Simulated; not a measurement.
# CsPbCl3 after a short run at 900 K: unfolded bands, part 2 of 3

Wanted: the spectral function A(k,E) of CsPbCl3 after a short run at 900 K along the parent's path. Spin–orbit coupling is left out of the bands unless a step names it.

DFT, r2SCAN, plane-wave PAW, default files, scalar-relativistic.

So far. Step 2 (Dynamics at 900 K): Mean square displacement at the end: Pb 0.021 Å², Cs 0.071 Å², Cl 0.15 Å².

### Step 3. Unfolding onto the small cell

The supercell folds the bands of 4 small cells together. Projecting each state on the small cell's wave vectors undoes that and gives the initial-state part of what angle-resolved photoemission maps, without matrix elements.

The input, input.yaml:

```yaml
crystal:
  lattice:
    - [5.605, -5.605, -5.605]
    - [-5.605, 5.605, -5.605]
    - [5.605, 5.605, 5.605]
  atoms:
    - { symbol: Pb, position: [0.4917500564, 0.481252612, 0.4896287284] }
    - { symbol: Pb, position: [-0.0059927785, 0.001729674, 0.5098279051] }
    - { symbol: Pb, position: [0.019820788, 0.5100278004, 0.0214935529] }
    - { symbol: Pb, position: [0.5005677827, -0.0119498106, -0.0092477575] }
    - { symbol: Cs, position: [0.4842496463, 0.4582161927, -0.0213919765] }
    - { symbol: Cs, position: [-0.0086427942, 0.0088624251, 0.0112517528] }
    - { symbol: Cs, position: [0.0046759666, 0.4579504325, 0.4786745447] }
    - { symbol: Cs, position: [0.4929592042, -0.0023128592, 0.5202802498] }
    - { symbol: Cl, position: [0.4905100345, 0.2693488373, 0.2248820594] }
    - { symbol: Cl, position: [-0.0224550813, 0.7222434901, 0.2519541018] }
    - { symbol: Cl, position: [0.0424380865, 0.2292998568, 0.7970125603] }
    - { symbol: Cl, position: [0.5060663386, 0.7374313489, 0.7773531299] }
    - { symbol: Cl, position: [0.2168314317, 0.4977455939, 0.2782335444] }
    - { symbol: Cl, position: [0.7311205589, -0.0154372506, 0.264008963] }
    - { symbol: Cl, position: [0.7327728972, 0.4560056244, 0.7314056622] }
    - { symbol: Cl, position: [0.2450662696, -0.008935994, 0.7287284077] }
    - { symbol: Cl, position: [0.7809834296, 0.7597550849, 0.5722584015] }
    - { symbol: Cl, position: [0.2251331239, 0.2139792561, 0.4763488899] }
    - { symbol: Cl, position: [0.2755251725, 0.7567662155, 0.0103182549] }
    - { symbol: Cl, position: [0.7166886629, 0.280636617, 0.0094697439] }
kpoints:
  mp_grid: { grid: [4, 4, 4] }
scf:
  occupations: { method: fermi_dirac, width: 0.02 }
  n_extra_bands: 34
hamiltonian:
  xc: r2scan
  pseudopotentials: { kind: paw }
output:
  forces: true
  stress: true
  dos:
    projected:
      site_lists:
        Pb: [0, 1, 2, 3]
        Cs: [4, 5, 6, 7]
        Cl: [8, 9, 10, 11, 12, 13, 14, 15, 16, 17, 18, 19]
    de: 0.05
    e_range: [-30, 12]
    method: { smearing: { sigma: 0.1, scheme: gaussian } }
  eigenstates:
    kpoints:
      - [0.0, 0.0, 0.0]
      - [-0.08333333, 0.08333333, 0.08333333]
      - [-0.16666667, 0.16666667, 0.16666667]
      - [-0.25, 0.25, 0.25]
      - [-0.33333333, 0.33333333, 0.33333333]
      - [-0.41666667, 0.41666667, 0.41666667]
      # [... 32 more points ...]
      - [-0.16666667, -0.16666667, 0.16666667]
      - [-0.08333333, -0.08333333, 0.08333333]
    e_range: [-9.0, 7.0]
    unfold: { supercell_matrix: [[1, -1, -1], [-1, 1, -1], [1, 1, 1]] }
```

Started as:

```bash
$ dft run input.yaml --threads 2 --pin off --max-ram 6144MiB --backend cpu --events-out ev --progress --plain --runs-dir out
```

Numbers of over 12 decimals in the logs are rounded to 6 here.

The program printed:

```text
[...]
Crystal: 20 atoms, lattice volume = 704.347 Å³
Basis set: ecut = 500 eV, 17861 PW (Γ), exchange–correlation on 288×288×288 points (64 copies of the dense FFT grid, shifted against one another)
Bands: 122, of which v1, the nominal top of the filled ones, is band 88 counted from 1 (87 counted from 0)
Symmetry: 1 space group operations
[...]
k-points: 36 of 64 (time reversal used)
[...]
SCF iter   1: F=—  HF=-83463.760589 eV  |F-HF|=—  |Δ(HF+E_count)|=         —  Δρ=4.48e-3  dr2=1.01e-1  dr2_τ=2.65e-2  ethr=1.77e-3  ⟨swp⟩=7.8  Hψ=22632  notcnv=0  defer=522
[...]
SCF iter   7: F=-83463.870452 eV  HF=-83463.870452 eV  |F-HF|=7.23e-9  |Δ(HF+E_count)|=   8.84e-8  Δρ=1.87e-6  dr2=4.22e-8  dr2_τ=3.36e-9  ethr=5.68e-11  ⟨swp⟩=14.9  Hψ=30406  notcnv=0
SCF 1 converged in 7 iterations: F = -83463.870452 eV  dr2 = 4.22e-8
[...]
NSCF: frozen V_eff on 40 k-points
SCF converged after 7 iterations
Free energy (F): -83463.870452 eV
[...]
Internal energy: -83463.870452 eV  (E = F + TS)
E sigma→0 (E₀):  -83463.870452 eV
Fermi energy:    4.889759 eV
[...]
--- Forces (eV/Å), atoms counted from 1 ---
  atom   1  Pb     0.60882768     0.24105588    -0.24441201
  atom   2  Pb     0.10253631    -0.57684173     0.77612064
  atom   3  Pb    -0.92491744    -0.09952791     0.21580215
  atom   4  Pb    -0.12520994     0.56498802    -0.20449095
  atom   5  Cs    -0.17866595     0.16089181    -0.24205982
  atom   6  Cs     0.10845513    -0.12477879     0.09204725
  atom   7  Cs    -0.14734661     0.42631960     0.19859519
  atom   8  Cs    -0.00851322    -0.00654953    -0.02355563
  atom   9  Cl     0.02256790    -0.03081433     0.20929645
  atom  10  Cl    -0.04952401     0.02485320    -0.19455711
  atom  11  Cl    -0.10851528     0.78664357    -0.07925402
  atom  12  Cl    -0.00577851    -0.61172056    -0.03205853
  atom  13  Cl     0.43005034    -0.09827503    -0.14107026
  atom  14  Cl    -0.49988547     0.13222983    -0.12387401
  atom  15  Cl    -0.11868828    -0.09781753     0.02180723
  atom  16  Cl     0.71159645    -0.21233826    -0.03519061
  atom  17  Cl    -0.21810540    -0.05533552     0.06098529
  atom  18  Cl    -0.02031352    -0.01649046    -0.56428987
  atom  19  Cl    -0.03391426     0.14015753     0.86603213
  atom  20  Cl     0.45534241    -0.54657180    -0.55582895
  max |Σ_I F_I| component: 7.80e-5 eV/Å
--- Stress (GPa, compression-positive) ---
        1.350570      -0.040734       0.144360
       -0.040734       1.337030       0.096330
        0.144360       0.096331       1.245601
  P = ⅓ Tr σ = 1.3111 GPa (13.111 kbar)
--- Band table (eV; the first three rows and the last of 36) ---
  k-point 0: bands = [... 84 lower, 1.6775, 2.6944, 2.8102, 3.0990, 6.6321, 6.6797, 6.7351, 6.7805, ... 30 higher]
  k-point 1: bands = [... 84 lower, 1.6578, 2.3714, 2.6387, 2.8280, 6.6116, 6.7610, 7.0471, 7.0887, ... 30 higher]
  k-point 2: bands = [... 84 lower, 1.6565, 1.8751, 2.4685, 2.6428, 6.5965, 6.7512, 7.6243, 7.7165, ... 30 higher]
  k-point 35: bands = [... 84 lower, 1.9591, 2.1077, 2.2427, 3.5780, 6.2039, 6.2478, 6.3364, 7.0766, ... 30 higher]
```

The job ended after 17 min (2 threads of Arm Neoverse V1, shared host; peak memory 5 GiB).

Numbers from this step:

| Quantity | Value |
| --- | --- |
| free energy | -83463.8705 eV |
| pressure | 1.311 GPa |
| gap on the k-mesh | 2.626 eV |
| zero of energy | valence-band maximum |
| share of occupied states in no projected shell | 0.003 of the occupied states in the window |

A(k,E), total over k along the path and E. Zero: valence-band maximum.

Values in eV⁻¹, 12 rows by 16 columns, each cell a mean:
```
2.13 2.13 2.20 2.73 2.93 2.46 2.18 2.17 2.15 2.56 2.38 2.65 2.42 2.21 2.66 2.89
2.63 2.70 2.31 1.64 1.31 2.18 2.69 2.61 2.50 1.32 1.24 1.14 1.89 1.86 1.08 1.14
1.12 0.91 0.61 0.74 0.46 1.22 1.11 1.11 1.32 0.97 0.29 0.73 0.88 0.44 0.52 0.48
0.31 0.30 0.55 0.83 1.20 0.37 0.28 0.32 0.25 1.18 1.72 1.39 0.67 1.04 1.55 1.30
0.08 0.08 0.09 0.10 0.13 0.08 0.08 0.08 0.08 0.13 0.36 0.19 0.10 0.24 0.26 0.15
0.09 0.09 0.10 0.10 0.12 0.09 0.08 0.09 0.08 0.12 0.34 0.16 0.10 0.24 0.23 0.14
0.30 0.28 0.34 0.59 0.74 0.39 0.30 0.30 0.26 0.60 0.57 0.67 0.45 0.41 0.67 0.75
2.41 2.34 2.29 2.09 1.96 2.29 2.39 2.41 2.44 2.33 2.42 2.26 2.28 2.36 2.27 1.99
2.34 2.81 2.84 3.14 3.20 3.11 2.48 2.34 2.95 3.30 3.11 3.28 3.00 2.93 3.24 3.19
1.83 1.44 1.37 1.02 0.94 1.11 1.74 1.84 1.27 0.60 0.48 0.57 1.14 0.99 0.53 0.88
0.28 0.20 0.18 0.13 0.12 0.14 0.23 0.27 0.13 0.09 0.09 0.09 0.12 0.14 0.09 0.11
0.61 0.54 0.33 0.08 0.07 0.18 0.59 0.61 0.27 0.06 0.08 0.06 0.11 0.25 0.07 0.06
```
Columns: k along the path (Å⁻¹) from 0 to 4.24 (not evenly spaced); rows upwards: E (eV) from -7.39 to 7.30.

Peaks of A(k,E) at the labelled points: for each region the eleven nearest the zero at most, each over 6 % of that point's highest, and the highest may be left out; weight and spread sum the levels within three half widths or 0.3 eV, so near peaks share levels. Peaks of the spectral function:

| point | weight on | E (eV) | A (1/eV) | weight near the peak | rms spread of levels (eV) |
| --- | --- | --- | --- | --- | --- |
| Γ | total | -6.59 | 1.439 | 0.863 | 0 |
| Γ | total | -4.51 | 3.59 | 2.672 | 0.145 |
| Γ | total | -2.43 | 5.619 | 5.763 | 0.253 |
| Γ | total | -0.85 | 0.426 | 0.211 | 0.167 |
| Γ | total | 3.15 | 0.523 | 0.271 | 0.076 |
| Γ | total | 4.13 | 1.624 | 0.855 | 0 |
| Γ | total | 5.03 | 3.336 | 2.396 | 0.141 |
| Γ | total | 6.05 | 3.078 | 3.268 | 0.267 |
| X | total | -4.41 | 2.501 | 1.848 | 0.118 |
| X | total | -2.53 | 4.928 | 5.435 | 0.267 |
| X | total | -1.63 | 1.596 | 1.595 | 0.319 |
| X | total | 2.71 | 0.31 | 0.124 | 0.06 |
| X | total | 3.63 | 1.595 | 0.969 | 0.043 |
| X | total | 5.55 | 2.686 | 3.23 | 0.299 |
| X | total | 5.95 | 3.127 | 4.124 | 0.343 |
| X | total | 6.33 | 3.055 | 3.938 | 0.334 |
| M | total | -4.23 | 1.615 | 1.063 | 0.139 |
| M | total | -2.79 | 5.01 | 5.101 | 0.241 |
| M | total | -0.85 | 1.085 | 0.944 | 0.193 |
| M | total | -0.51 | 1.022 | 0.944 | 0.193 |
| M | total | 3.17 | 2.799 | 1.918 | 0.072 |
| M | total | 5.17 | 1.207 | 0.868 | 0.234 |
| M | total | 6.13 | 2.161 | 2.573 | 0.303 |
| M | total | 6.73 | 3.39 | 3.801 | 0.322 |
| M | total | 7.33 | 3.322 | 3.392 | 0.259 |
| R | total | -4.35 | 0.611 | 0.362 | 0.143 |
| R | total | -2.71 | 4.341 | 5.333 | 0.302 |
| R | total | -2.07 | 3.711 | 3.864 | 0.278 |
| R | total | -0.01 | 1.358 | 0.78 | 0 |
| R | total | 2.67 | 4.01 | 2.662 | 0.055 |
| R | total | 6.35 | 3.376 | 3.65 | 0.263 |

Edge weights, by row:

| state (among the solved points) | E (eV) | k1 | k2 | k3 | weight |
| --- | --- | --- | --- | --- | --- |
| valence top | 0 | 0.5 | 0.5 | 0.5 | 0.78 |
| valence top | 0 | 0 | 0 | 0.5 | 0.09 |
| valence top | 0 | 0.5 | 0 | 0 | 0.066 |
| valence top | 0 | 0 | 0.5 | 0 | 0.064 |
| conduction bottom | 2.626 | 0.5 | 0.5 | 0.5 | 0.889 |
| conduction bottom | 2.626 | 0 | 0.5 | 0 | 0.051 |
| conduction bottom | 2.626 | 0 | 0 | 0.5 | 0.036 |
| conduction bottom | 2.626 | 0.5 | 0 | 0 | 0.023 |

The DOS has structure finer than the step of the table below, so its rows give means over 1 eV, whole bins alone (the curve runs from -23.6 to 6.94 eV). Peaks (eV: height): total -17.1: 92.4, -15.1: 29.1, -8.2: 78.1, -2.5: 46.4; Cl 3p -4.3: 12.1, -2.5: 45.1; Cs 5p -8.2: 72.0, -7.8: 26.1; Pb 6s -8.0: 5.67, -7.5: 4.77, -7.0: 1.51, -1.4: 1.53; Pb 6p 3.1: 7.36, 4.0: 4.74, 4.5: 4.98, 5.0: 5.05.

* holds the states left over by the projection beside any projected weight of its own. The DOS by E, zero at the valence-band maximum; means over each step; 7 of 10 lines; values in states/eV/cell:

| E (eV) | total | Cl 3p | Cs 5p | Pb 6s | Pb 6p | Cs 6p* | Cl 3s |
| --- | --- | --- | --- | --- | --- | --- | --- |
| -23 | 0 | 0 | 0 | 0 | 0 | 0 | 0 |
| -22 | 5.70 | 0.0101 | 7.9e-5 | 9.3e-5 | 0.0184 | 0 | 0.00151 |
| -21 | 2.30 | 0.00666 | 0 | 4.8e-5 | 0.00749 | 0 | 0.00143 |
| -20 | 0 | 0 | 0 | 0 | 0 | 0 | 0 |
| -19 | 0 | 0 | 0 | 0 | 0 | 0 | 0 |
| -18 | 0.112 | 4.3e-4 | 0 | 8.5e-5 | 4.0e-4 | 0 | 0.0110 |
| -17 | 39.9 | 0.121 | 9.1e-4 | 0.00814 | 0.0390 | 0 | 1.12 |
| -16 | 3.31 | 0.0104 | 0.00633 | 0.134 | 0.123 | 0 | 2.74 |
| -15 | 20.4 | 0.0370 | 0.0215 | 0.237 | 0.966 | 0 | 17.9 |
| -14 | 0.338 | 2.1e-4 | 2.2e-4 | 3.2e-4 | 0.00752 | 0 | 0.307 |
| -13 | 0 | 0 | 0 | 0 | 0 | 0 | 0 |
| -12 | 0 | 0 | 0 | 0 | 0 | 0 | 0 |
| -11 | 0 | 0 | 0 | 0 | 0 | 0 | 0 |
| -10 | 0 | 0 | 0 | 0 | 0 | 0 | 0 |
| -9 | 0.857 | 0.269 | 0.0228 | 0.543 | 0.00543 | 0.00188 | 0.0144 |
| -8 | 29.4 | 1.84 | 23.4 | 3.65 | 0.115 | 0.0215 | 0.289 |
| -7 | 1.76 | 0.331 | 0.0525 | 1.22 | 0.0254 | 0.00636 | 0.116 |
| -6 | 0.00635 | 3.7e-4 | 0 | 0.00522 | 1.8e-5 | 0 | 6.0e-4 |
| -5 | 1.10 | 0.822 | 0 | 0.00519 | 0.253 | 0.0130 | 0.00201 |
| -4 | 11.7 | 9.05 | 0 | 0.165 | 2.16 | 0.142 | 0.0851 |
| -3 | 32.3 | 30.2 | 0 | 0.155 | 0.850 | 0.494 | 0.118 |
| -2 | 22.2 | 21.2 | 0 | 0.496 | 0.262 | 0.211 | 0.0403 |
| -1 | 4.25 | 2.94 | 0 | 1.01 | 0.204 | 0.0442 | 0.0385 |
| 0 | 0.487 | 0.308 | 0 | 0.146 | 0.0237 | 0.00468 | 0.00394 |
| 1 | 0 | 0 | 0 | 0 | 0 | 0 | 0 |
| 2 | 0.00538 | 1.5e-4 | 0 | 0 | 0.00452 | 2.6e-4 | 4.4e-4 |
| 3 | 5.51 | 0.447 | 0 | 0.0210 | 4.31 | 0.335 | 0.377 |
| 4 | 7.33 | 0.965 | 0 | 0.0695 | 4.90 | 0.548 | 0.391 |
| 5 | 10.5 | 1.23 | 0 | 0.0547 | 4.38 | 3.08 | 0.228 |
| 6 | 21.4 | 1.04 | 0 | 0.0225 | 2.94 | 14.4 | 0.102 |

Simulated valence spectra by photon energy, shown to 13 eV, since a deeper line would dwarf them at some energies; the 100 % can be that line's tail at the edge; this run's widths, added to any smearing of the DOS itself: Gaussian 0.3 eV, Lorentzian 0.1 eV. Table of intensity by binding energy, zero at the valence-band maximum; values in % of the maximum within 13 eV:

| binding energy (eV) | 21.2 eV | 150 eV | 1486.7 eV | 9251.7 eV |
| --- | --- | --- | --- | --- |
| -1 | 0.164 | 0.238 | 0.115 | 0.0598 |
| 0 | 0.559 | 0.828 | 0.388 | 0.284 |
| 1 | 5.81 | 8.71 | 4.07 | 3.38 |
| 2 | 34.1 | 51.5 | 17.0 | 3.52 |
| 3 | 51.8 | 78.0 | 26.0 | 4.90 |
| 4 | 16.4 | 23.3 | 9.12 | 4.15 |
| 5 | 1.07 | 1.43 | 0.678 | 0.367 |
| 6 | 0.487 | 0.455 | 0.457 | 0.389 |
| 7 | 1.83 | 1.66 | 2.79 | 3.95 |
| 8 | 83.5 | 27.6 | 84.4 | 85.5 |
| 9 | 1.73 | 1.01 | 1.96 | 2.22 |
| 10 | 0.327 | 0.215 | 0.465 | 0.420 |
| 11 | 0.151 | 0.166 | 0.349 | 0.278 |
| 12 | - | 0.189 | 0.403 | 0.294 |

Maxima picked by a test of local sharpness, so broad peaks and shoulders can be missing; peaks within 0.45 eV of a curve's cut are left out. Valence peaks, by row:

| photon energy (eV) | binding energy (eV) | height (% of the maximum within 13 eV) | main shell | its share (%) |
| --- | --- | --- | --- | --- |
| 21.2 | 8.138 | 100 | Cs 5p | 95.69 |
| 21.2 | 4.238 | 19.48 | Cl 3p | 90.69 |
| 21.2 | 2.488 | 66.24 | Cl 3p | 99.47 |
| 150 | 21.69 | 14.56 | Cs 5s | 98.97 |
| 150 | 17.04 | 95.49 | Pb 5d | 95.03 |
| 150 | 15.04 | 49.43 | Cl 3s | 95.32 |
| 150 | 8.138 | 31.55 | Cs 5p | 77.33 |
| 150 | 4.238 | 27.44 | Cl 3p | 97.37 |
| 150 | 2.488 | 100 | Cl 3p | 99.63 |
| 1487 | 21.69 | 35.33 | Cs 5s | 99.09 |
| 1487 | 17.04 | 474.2 | Pb 5d | 98.9 |
| 1487 | 15.04 | 66.84 | Cl 3s | 83.68 |
| 1487 | 8.138 | 100 | Cs 5p | 93.39 |
| 1487 | 4.238 | 10.74 | Cl 3p | 78.24 |
| 1487 | 2.538 | 32.47 | Cl 3p | 96.49 |
| 9252 | 21.69 | 60.7 | Cs 5s | 99.6 |
| 9252 | 17.04 | 314.6 | Pb 5d | 98.94 |
| 9252 | 15.04 | 44.15 | Cl 3s | 80.21 |
| 9252 | 8.138 | 100 | Cs 5p | 89.75 |
| 9252 | 4.238 | 5.011 | Pb 6p | 65.93 |

The intensity has structure finer than the step of the table below, so its rows give means over 1 eV, whole bins alone (the curve runs from -23.6 to 1.44 eV). Peaks (eV: height): Cl K-beta -2.7: 99.8; Cl K-beta, E along x -2.7: 104; Cl K-beta, E along y -2.6: 97.9; Cl K-beta, E along z -2.7: 98.3; Cl L2,3 -15.0: 99.6.

Shapes are the site's partial DOS without matrix elements, which overweights lines from ligand s bands. Intensity against emission energy less the core level's binding energy, zero at the valence-band maximum; means over each step; values in % of the unpolarised maximum:

| emission energy less the core level's binding energy (eV) | Cl K-beta | Cl K-beta, E along x | Cl K-beta, E along y | Cl K-beta, E along z | Cl L2,3 |
| --- | --- | --- | --- | --- | --- |
| -23 | 0.0697 | 0.0694 | 0.0699 | 0.0699 | 0.0277 |
| -22 | 0.0995 | 0.0971 | 0.100 | 0.101 | 0.0440 |
| -21 | 0.107 | 0.108 | 0.105 | 0.107 | 0.0587 |
| -20 | 0.0995 | 0.0998 | 0.0995 | 0.0992 | 0.0770 |
| -19 | 0.118 | 0.118 | 0.118 | 0.117 | 0.134 |
| -18 | 0.195 | 0.198 | 0.199 | 0.189 | 0.911 |
| -17 | 0.400 | 0.399 | 0.409 | 0.392 | 5.60 |
| -16 | 0.260 | 0.258 | 0.263 | 0.258 | 18.3 |
| -15 | 0.284 | 0.283 | 0.283 | 0.285 | 81.7 |
| -14 | 0.250 | 0.248 | 0.251 | 0.250 | 9.75 |
| -13 | 0.285 | 0.285 | 0.285 | 0.284 | 0.449 |
| -12 | 0.360 | 0.361 | 0.360 | 0.359 | 0.184 |
| -11 | 0.489 | 0.492 | 0.489 | 0.487 | 0.104 |
| -10 | 0.785 | 0.795 | 0.784 | 0.777 | 0.0722 |
| -9 | 2.37 | 2.44 | 2.35 | 2.31 | 0.209 |
| -8 | 5.33 | 5.42 | 5.35 | 5.21 | 1.43 |
| -7 | 3.27 | 3.27 | 3.34 | 3.20 | 0.656 |
| -6 | 3.44 | 3.45 | 3.44 | 3.42 | 0.0494 |
| -5 | 11.7 | 11.9 | 11.6 | 11.6 | 0.0618 |
| -4 | 37.3 | 36.3 | 37.7 | 37.9 | 0.465 |
| -3 | 84.0 | 85.4 | 82.4 | 84.3 | 0.592 |
| -2 | 66.4 | 65.6 | 68.0 | 65.5 | 0.239 |
| -1 | 18.4 | 18.1 | 18.1 | 18.9 | 0.202 |
| 0 | 5.50 | 5.61 | 5.37 | 5.53 | 0.0365 |

Shapes are the site's partial DOS without matrix elements, which overweights lines from ligand s bands. Emission peaks, by row:

| line | energy (eV) | height (%) |
| --- | --- | --- |
| Cl K-beta | -7.988 | 5.829 |
| Cl K-beta | -2.588 | 100 |
| Cl K-beta, E along x | -8.038 | 5.923 |
| Cl K-beta, E along x | -2.638 | 104.3 |
| Cl K-beta, E along y | -7.988 | 5.855 |
| Cl K-beta, E along y | -2.538 | 97.88 |
| Cl K-beta, E along z | -7.988 | 5.708 |
| Cl K-beta, E along z | -2.638 | 98.35 |
| Cl L2,3 | -17.14 | 8.457 |
| Cl L2,3 | -14.99 | 100 |

Table of broadened DOS, unweighted empty DOS by E, zero at the valence-band maximum; read off at these points:

| E (eV) | broadened DOS, unweighted empty DOS (states/eV/cell) |
| --- | --- |
| -0.96 | 0 |
| -0.66 | 0 |
| -0.46 | 0 |
| -0.16 | 0 |
| 0.04 | 0 |
| 0.34 | 0 |
| 0.54 | 0 |
| 0.84 | 0 |
| 1.04 | 0 |
| 1.34 | 0 |
| 1.54 | 0 |
| 1.84 | 3.5e-4 |
| 2.04 | 0.00741 |
| 2.34 | 0.207 |
| 2.54 | 0.897 |
| 2.84 | 3.59 |
| 3.04 | 6.21 |
| 3.34 | 8.78 |
| 3.44 | 8.95 |
| 3.54 | 8.82 |
| 3.84 | 7.33 |
| 4.04 | 6.61 |
| 4.34 | 7.14 |
| 4.54 | 7.67 |
| 4.84 | 8.60 |
| 5.04 | 10.6 |
| 5.34 | 14.1 |
| 5.54 | 16.5 |
| 5.84 | 20.6 |
| 6.04 | 22.4 |
| 6.34 | 23.2 |

The spectra weight each projected shell by its atomic cross section (Dirac–Hartree–Slater) and angular factor, for unpolarised light with the analyser at 60° from the beam. Broadening, on top of any smearing of the DOS itself: a Gaussian of 0.3 eV and a Lorentzian of 0.1 eV plus 0 times the binding energy (full widths), Fermi edge at 300 K. Curves are cut 10 eV under the photon energy, above any shell that the free atom's threshold puts out of reach, or at the lower edge of the window: 11.2 eV at 21.2 eV, 23.6 eV at 150 eV, 23.6 eV at 1486.7 eV and 23.6 eV at 9251.7 eV. A star in tables and legends marks shells that hold the states left over by the projection (0.3 % of the filled ones), a stand-in for orbitals that the files don't project on. Dipole terms alone, which is rough above 3 keV; no background, satellites or final-state effects.

Share of each shell in the spectrum's area (%), by photon energy:

| shell | 21.2 eV | 150 eV | 1486.7 eV | 9251.7 eV |
| --- | --- | --- | --- | --- |
| Cl 3s | 0.0 | 17.0 | 12.1 | 10.7 |
| Cl 3p | 64.0 | 54.9 | 10.4 | 1.7 |
| Cs 5s | 0.0 | 2.9 | 4.2 | 10.2 |
| Cs 5p | 33.8 | 4.9 | 11.2 | 15.0 |
| Pb 6s | 0.8 | 0.7 | 1.6 | 5.3 |
| Pb 6p | 1.4 | 0.3 | 0.6 | 1.6 |
| Pb 5d | 0.0 | 19.3 | 59.9 | 55.4 |

Cross sections used, in Mb an electron:

| shell | 21.2 eV | 150 eV | 1486.7 eV | 9251.7 eV |
| --- | --- | --- | --- | --- |
| Cl 3s | - | 0.079 | 0.0012 | 1.4e-5 |
| Cl 3p | 2.7 | 0.088 | 3.8e-4 | 8.2e-7 |
| Cs 5s | - | 0.039 | 0.0013 | 3.8e-5 |
| Cs 5p | 4.1 | 0.024 | 0.0011 | 1.9e-5 |
| Pb 6s | 0.31 | 0.010 | 4.9e-4 | 2.0e-5 |
| Pb 6p | 0.99 | 0.0060 | 2.8e-4 | 9.6e-6 |
| Pb 5d | - | 0.051 | 0.0037 | 4.3e-5 |

(Continued in part 3 of 3.)

[Logs are printed without paths, hosts, clocks, repeated set-up lines and the standing remarks that a program may print on its own settings, such as how far it seeks lower states.]

[Hosts, paths, dates, database ids (printed as entryN), source tags and the programs' standing remarks are cut or masked in the printed files.]

[Maps of the electrostatic potential energy from the program leave out the sawtooth potential of an applied field or a dipole correction, so their vacuum need not be flat; work functions include it.]
